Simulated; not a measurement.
```
! title: GaSb (F-43m): phonons and vibrational spectra
! method: DFT PBEsol, scalar-relativistic, plane waves, PAW; PAW set soft_1
! program: unnamed code
! settings of one run: cutoff 420 eV, 12×12×12 k-mesh, 4×4×4 q-mesh, Methfessel-Paxton occupations, smearing width 0.2 eV, PAW set soft 1
! cost: 4 runs, 8.4 min in all on 4 threads of Arm Neoverse V1, shared host (the runs of this entry)
! notes: The database entry behind the starting cell differs from later determinations by our own check (about 0.4 % long). In doubt: the program warns that the response may not be converged on this k-mesh (in some of the runs), which bears on dielectric and field responses. The program’s warnings: phonon interpolation lacks quadrupole term. Where the functional closes the gap at Γ, the partly filled states at that one point of a Γ-centred mesh soften the zone-centre modes by up to a few per cent. With no gap, or one that is small against the smearing, the frequencies hang on the k mesh and the smearing, most of all near Kohn anomalies. [rest of the remark cut]
! space group after relaxation (within 0.01 Å): F-43m
! volume per atom: 28.5 Å³
! electronic character: no gap on this mesh
! highest optical mode at the zone centre (no LO-TO term): 218 cm⁻¹
! lowest optical zone-centre mode: 218 cm⁻¹
! lowest mode on the q mesh (acoustic modes at Γ apart): 36.6 cm⁻¹
! highest frequency on the path or at a solved wavevector: 224 cm⁻¹
! zero-point energy per atom: 26.5 meV
! heat capacity at 300 K: 23.8 J/(mol atoms K)
! vibrational entropy at 300 K: 39.0 J/(mol atoms K)
! Debye temperature (second moment): 293 K
! imaginary modes on the 4×4×4 q mesh: none
CELL_PARAMETERS angstrom
0.00000 3.05577 3.05577
3.05577 0.00000 3.05577
3.05577 3.05577 0.00000
ATOMIC_POSITIONS crystal
Ga 0.00000 0.00000 0.00000
Sb 0.25000 0.25000 0.25000
```

[Logs are printed without paths, hosts, clocks, repeated set-up lines and the standing remarks that a program may print on its own settings, such as how far it seeks lower states.]

[Hosts, paths, dates, database ids (printed as entryN), source tags and the programs' standing remarks are cut or masked in the printed files.]
